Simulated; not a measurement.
# HfO2 (Fm-3m): free strain along [001] against strain, fitted and tested on a withheld row

System: HfO2 (Fm-3m), 2 O and 1 Hf in the cell. From the study “HfO2 (Fm-3m) under biaxial strain in the (001) plane”.

Method: DFT PBEsol, scalar-relativistic, plane waves, PAW; PAW set soft_1. Settings shared by all rows: cutoff 420 eV. Spin-orbit coupling is left out, which can matter for the heavy elements here. The PAW files were made for PBE; the program adapts parts of them to the functional of the run, but their partial waves stay those of PBE, an approximation that was not tested in this session. Only the zone centre was solved, so an instability at another wavevector cannot show here.

Stress is positive in compression; energies are extrapolated to zero smearing, and E0 is that at rest; the axis is the normal of the plane; the edges not held and the atoms are relaxed in each cell.

Computed values, one withheld:

| strain (%) | free strain along [001] (%) |
| --- | --- |
| -4 | 1.721 |
| -3 | 1.252 |
| -2 | 0.809 |
| -1 | 0.392 |
| 0 | 0.000 |
| 1 | -0.364 |
| 2 | -0.703 |
| 3 | -1.016 |
| 4 | ? |

Q: What free strain along [001] should the row at strain = 4 % hold? Fit a suitable law to the other rows.

**Law.** A free edge answers a strain in proportion at first, so a cubic holds the ratio and its change. In symbols, y = c0 + c1 x + c2 x² + c3 x³, both in %, with free strain along [001] in %.

**Fit.** Least squares on 8 rows gives c0 = 6.8615e-4, c1 = -0.37805, c2 = 0.013041 and c3 = 7.5758e-6.

| strain (%) | computed | fit | computed − fit |
| --- | --- | --- | --- |
| -4 | 1.721 | 1.7211 | -0.0001 |
| -3 | 1.252 | 1.2520 | 0.0000 |
| -2 | 0.809 | 0.8089 | 0.0001 |
| -1 | 0.392 | 0.3918 | 0.0002 |
| 0 | 0.000 | 0.0007 | -0.0007 |
| 1 | -0.364 | -0.3643 | 0.0003 |
| 2 | -0.703 | -0.7032 | 0.0002 |
| 3 | -1.016 | -1.0159 | -0.0001 |

At zero strain the ratio is −c1 = 0.378, which for a (001) plane of a cubic crystal is 2 C12/C11.

**Prediction.** At strain = 4 % the law predicts -1.3024 %. The computed value is -1.304 %, 0.0016 below the prediction (0.1 % of it). The row lies beyond the fitted rows, so this is an extrapolation. The miss is 5.6 times the rms residual of the fit, 0.0003.

Wall times in the study that this comes from, which may hold more runs than are used here (PBEsol, HfO2, 3 atoms, cutoff 420 eV), all on 4 threads of Intel Xeon Platinum 8559C (Emerald Rapids), shared host:

| run | k-mesh | runs | wall time |
| --- | --- | --- | --- |
| cell relaxation | 6×6×6 | 1 | 1.1 s |
| cell relaxation | 8×8×8 | 10 | 0.99 to 3.3 s each |
| DFPT phonons | 8×8×8 | 9 | 7.7 to 36 s each |

[Hosts, paths, dates, database ids (printed as entryN), source tags and the programs' standing remarks are cut or masked in the printed files.]
